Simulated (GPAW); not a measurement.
# Quasiparticle gap of SbSI (Pnma) in GPAW, part 2 of 2

Wanted: ground state, empty states, screening and self-energy for SbSI (Pnma).

GPAW 26.7.0; LDA and many-body steps on it, plane waves. Known limits of the many-body steps: not at the basis limit; no spin-orbit coupling; coarse k mesh.

So far. Step 2 (Ground state): The gap is indirect, with the least direct gap 0.12 eV higher. The pressure of -4 GPa says that this functional would shrink the cell; it is kept. Step 3 (Bands along the symmetry lines): The gap is 1.461 eV, −0.001 eV from the run before at this level.

The database entry behind the starting cell differs from later determinations by our own check (chain axis about 1.5 % long), so it need not match the best structure at ambient conditions.

## (4) Empty states on the mesh, 2×4×2 mesh, 434 bands

Level of this step: DFT, LDA, plane waves, PAW (GPAW).

The sums over transitions need many empty states on a uniform mesh; this step solves for them.

run.py

```python
import json
import numpy as np
from gpaw.mpi import world
from gpaw import GPAW

calc = GPAW('gs.gpw').fixed_density(kpts={'size': (2, 4, 2), 'gamma': True},
    nbands=506,
    convergence={'bands': 434},
    update_fermi_level=True,
    txt='nscf.txt')
calc.write('full.gpw', mode='all')
res = {}
kpts = calc.get_ibz_k_points()
res['kpts'] = kpts
res['eigenvalues'] = [calc.get_eigenvalues(kpt=k) for k in range(len(kpts))]
res['n_electrons'] = calc.get_number_of_electrons()

if world.rank == 0:
    with open('result.json', 'w') as f:
        json.dump(res, f, default=lambda x: x.tolist())
```

Run with:

```sh
$ mpirun -n 8 gpaw python run.py
```

Numbers of over 12 decimals in the logs are rounded to 6 here.

The log of the run:

```text
Diagonalizing LCAO Hamiltonian
Converting LCAO to pw mode
convergence criteria:
- Maximum integral of absolute [eigenst]ate change: 4e-08 eV^2 / valence electron
maximum number of iterations: 100

SCF iterations
|iter     |     time |      energy | eigst |  dens |
|iter:   1|  |             | +4.11 |       |
|iter:   2|  |             | +2.93 |       |
|iter:   3|  |             | +1.93 |       |
[...]
|iter:  17|  |             | -6.81 |       |
|iter:  18|  |             | -7.11 |       |
|iter:  19|  |             | -7.42c|       |
SCF steps: 19
  __  _  _
 | _ |_)|_||  |
 |__||  | ||/\| - 26.7.0

Input parameters:
  mode=PW(ecut=450.000000),
  convergence={'bands': 434},
  gpts=array([42, 21, 50]),
  kpts=MonkhorstPack(size=(2, 4, 2), gamma=True),
  maxiter=100,
  nbands=506,
  occupations=Occupations(name='fermi-dirac', width=0.001, fixmagmom=False),
  parallel={},
  xc=XC(name='LDA')
# Writing to full.gpw (mode='all')
  [... matrices ...]

timing:  # [seconds]
  Total: 0.756  # ━━━━━━━━━━━━━━━━━━━━━━━━━━━━━━━━━━━━━━━━━━━━━━━━━━━━━━━━━━━
```

Wall time 13 min (8 MPI ranks of Arm Neoverse V1, shared host); peak memory 3.7 GiB; 1.5 h of CPU time.

This step gave:

```yaml
gap: 1.462 eV
k_of_the_valence_top: 0, 0.5, 0.5
k_of_the_conduction_bottom: 0.5, 0, 0.5
least_direct_gap: 1.650 eV
k_points_computed: 12
lowest_point_of_the_top_converged_band_above_the_valence_top: 53.7329 eV
```

On this mesh the gap is 1.462 eV.

## (5) Screening and self-energy, 2×4×2 mesh, 424 bands, screening to 65 eV

Now the one-shot GW correction: screening in the RPA, then the self-energy of the levels asked for.

This step: G0W0 on LDA, plane waves, PAW.

run.py

```python
import json
import numpy as np
from gpaw.mpi import world
from gpaw.response.g0w0 import G0W0

gw = G0W0('full.gpw',
    filename='gw',
    kpts=[0, 5, 7],
    bands=(54, 58),
    ecut=65,
    nbands=424,
    integrate_gamma='WS',
    ppa=True)
gw.calculate()
res = {mode: {k: v for k, v in r.items() if k != 'sigma_eskwn'}
       for mode, r in gw.all_results.items()}

if world.rank == 0:
    with open('result.json', 'w') as f:
        json.dump(res, f, default=lambda x: x.tolist())
```

Run with:

```sh
$ mpirun -n 8 gpaw python run.py
```

The log of the run:

```text
Using integrator: PointIntegrator
FrequencyGridDescriptor(from 0.000+0.000j to 0.000+27.211j eV, 2 points)
Nonperiodic BCs:  [False False False]
Using integrator: PointIntegrator
FrequencyGridDescriptor(from 0.000+0.000j to 0.000+27.211j eV, 2 points)
Nonperiodic BCs:  [False False False]
  ___  _ _ _
 |   || | | |
 | | || | | |
 |__ ||_____|
 |___|

BZ k-points: Symmetries present (total): 2

  [... matrices ...]
16 k-points: 2 x 4 x 2 Monkhorst-Pack grid + [1/4,1/8,1/4]
12 k-points in the irreducible part of the Brillouin zone
       k-points in crystal coordinates                weights
   0:     0.00000000    0.00000000    0.00000000          1/16
   1:     0.00000000    0.00000000    0.50000000          1/16
   2:     0.00000000    0.25000000    0.00000000          2/16
   3:     0.00000000    0.25000000    0.50000000          2/16
   4:     0.00000000    0.50000000    0.00000000          1/16
   5:     0.00000000    0.50000000    0.50000000          1/16
   6:     0.50000000    0.00000000    0.00000000          1/16
   7:     0.50000000    0.00000000    0.50000000          1/16
   8:     0.50000000    0.25000000    0.00000000          2/16
   9:     0.50000000    0.25000000    0.50000000          2/16
          ...
  11:     0.50000000    0.50000000    0.50000000          1/16

Distributing spins, k-points and bands (1 x 3 x 4) over 8 processes
Number of blocks: 1

Quasi particle states:
k-points (IBZ indices): [0, 5, 7]
Band range: (54, 58)
  [... matrices ...]
Computational parameters:
Plane wave cut-off: 65 eV
Number of bands: 424
Coulomb cutoff: None
Broadening: 0.1 eV

fxc modes: GW
Kernel: RPA
Using Godby-Needs plasmon-pole approximation:
  Fitting energy: i*E0, E0 = 1.000 Hartree
Summing all q:

Calculating screened Coulomb potential
No Coulomb truncation
FrequencyGridDescriptor(from 0.000+0.000j to 0.000+27.211j eV, 2 points)
Removing empty qpoint cache files...

Calculating chi0 body with:
    Ground state adapter containing:
    Number of spins: 1
    Number of kpoints: 16
    Number of irreducible kpoints: 12
    Number of completely occupied states: 56
    Number of partially occupied states: 56
    Occupied states memory: 37.68310546875 M / cpu

    Linear response parametrization:
    q_c: [0.0, 0.0, 0.0]
    Number of frequency points: 2
    Planewave cutoff: 65.0
    Number of bands: 424
    Number of planewaves: 423
    Broadening (eta): 1e-06
    comm.size: 8
    kncomm.size: 8
    blockcomm.size: 1

    Memory estimate of potentially large arrays:
        chi0_wGG: 5.460480 M / cpu
Integrating chi0 body.

Symmetries of q_c:
    Direct symmetries (Uq -> q): 2
    Indirect symmetries (TUq -> q): 0
In total 2 allowed symmetries.

  [... matrices ...]
12 groups of equivalent kpoints. 25.0% reduction.

Integral kind: response function
Integrating chi0 head and wings.

Symmetries of q_c:
    Direct symmetries (Uq -> q): 2
    Indirect symmetries (TUq -> q): 0
In total 2 allowed symmetries.

  [... matrices ...]
12 groups of equivalent kpoints. 25.0% reduction.

Integral kind: response function wings

Calculating chi0 body with:
    Ground state adapter containing:
    Number of spins: 1
    Number of kpoints: 16
    Number of irreducible kpoints: 12
    Number of completely occupied states: 56
    Number of partially occupied states: 56
    Occupied states memory: 37.68310546875 M / cpu

    Linear response parametrization:
[... the further q-points ...]

Results:
f:      Occupation numbers
eps:     KS-eigenvalues [eV]
vxc:     KS vxc [eV]
exx:     Exact exchange [eV]
sigma:   Self-energies [eV]
dsigma:  Self-energy derivatives
Z:       Renormalization factors
qp:      QP-energies [eV]

k-point 0 (0): (0.000, 0.000, 0.000)                GW
band       f     eps     vxc     exx   sigma  dsigma       Z      qp
                                                                   GW
  54   1.000   3.760 -14.896 -16.564   1.738  -0.292   0.774   3.814
  55   1.000   4.011 -15.169 -17.073   1.934  -0.300   0.769   4.035
  56   0.000   5.979 -14.184 -10.631  -2.695  -0.266   0.790   6.656
  57   0.000   6.063 -14.162 -10.296  -2.950  -0.270   0.788   6.784

k-point 1 (5): (0.000, 0.500, 0.500)                GW
band       f     eps     vxc     exx   sigma  dsigma       Z      qp
                                                                   GW
  54   1.000   4.154 -15.601 -17.224   1.740  -0.283   0.779   4.246
  55   1.000   4.154 -15.601 -17.224   1.740  -0.283   0.779   4.246
  56   0.000   6.243 -13.258  -9.436  -3.019  -0.266   0.790   6.877
  57   0.000   6.243 -13.258  -9.436  -3.019  -0.266   0.790   6.877

k-point 2 (7): (0.500, 0.000, 0.500)                GW
band       f     eps     vxc     exx   sigma  dsigma       Z      qp
                                                                   GW
  54   1.000   3.967 -15.111 -17.037   1.934  -0.291   0.775   3.973
  55   1.000   3.967 -15.111 -17.037   1.934  -0.291   0.775   3.973
  56   0.000   5.617 -13.624  -9.697  -3.031  -0.259   0.794   6.328
  57   0.000   5.617 -13.624  -9.697  -3.031  -0.259   0.794   6.328
```

It took 18 min on 8 MPI ranks; peak memory 7.2 GiB.

This step gave:

```
G0W0 gap on the points computed              : 2.082 eV
least direct G0W0 gap on the computed points : 2.355 eV
Z at the valence top                         : 0.7793
Z at the conduction bottom                   : 0.7941
starting gap on the mesh                     : 1.462 eV
k of the valence top                         : 0, 0.5, 0.5
k of the conduction bottom                   : 0.5, 0, 0.5
```

The gap on the mesh goes from 1.46 eV to 2.08 eV, a correction of +0.62 eV.

Limits: finite bands, cutoff and mesh; no spin-orbit coupling; coarse k mesh. v1 is the top filled band, c1 the lowest empty one. Levels before and after the correction, in eV, zero at the valence-band top of each column:

```
           conduction bottom  valence top
Kohn-Sham               1.46         0.00
     G0W0               2.08         0.00
```

```
                       level  energy (eV)
Kohn-Sham  (0 0.5 0.5) v2-v1        0.000
Kohn-Sham  (0 0.5 0.5) c1-c2        2.089
Kohn-Sham  (0.5 0 0.5) v2-v1       -0.188
Kohn-Sham  (0.5 0 0.5) c1-c2        1.462
     G0W0  (0 0.5 0.5) v2-v1        0.000
     G0W0  (0 0.5 0.5) c1-c2        2.631
     G0W0  (0.5 0 0.5) v2-v1       -0.273
     G0W0  (0.5 0 0.5) c1-c2        2.082
```

## (6) Where the time went

Times are wall times on 8 MPI ranks of Arm Neoverse V1, shared host, good to a factor of about two.

```
                          step     time  share  memory (GiB)
                  ground state  3.7 min    9 %           2.6
bands along the symmetry lines  6.5 min   16 %           3.4
      empty states on the mesh   13 min   32 %           3.7
     screening and self-energy   18 min   43 %           7.2
```

## (7) Summary of results

| Item | Value |
| --- | --- |
| LDA gap | 1.46 eV, indirect |
| G0W0 gap on the mesh | 2.08 eV |
| GW settings | 2×4×2 mesh, 424 bands, screening to 65 eV, Godby-Needs plasmon pole |
| known limits | not at the basis limit; no spin-orbit coupling; coarse k mesh |

What this shows: G0W0 moves the gap on the mesh from 1.46 eV to 2.08 eV (+0.62 eV), with Z of 0.78 and 0.79 at the edges. Only 3 of the mesh's irreducible points were corrected, so a valley elsewhere could overtake. Bands and cutoff are finite, so the gap is not at the basis limit. The miss can reach some tenths of an eV and take either sign; the mesh is an error of its own. These stock PAW sets were not made for GW; the filled d or f shell of I lies in the frozen core, which bears on start and correction. In the G0W0 run levels were corrected at 3 k points alone, so a gap called «on the mesh» is the least over those, and an edge elsewhere would be missed. The 2×4×2 mesh is coarse for this cell, which bears on the long-range parts of exchange and screening. The many-body steps are scalar-relativistic: spin-orbit coupling is not in them.

[Paths, hosts, dates, memory and timing lines, banners, echoed tables and standing remarks are left out of the program output.]

[Logs are printed without paths, hosts, clocks, repeated set-up lines and the standing remarks that a program may print on its own settings, such as how far it seeks lower states.]

[Runs of the session that timed out or met a known fault of the program may be left out.]

[Hosts, paths, dates, database ids (printed as entryN), source tags and the programs' standing remarks are cut or masked in the printed files.]
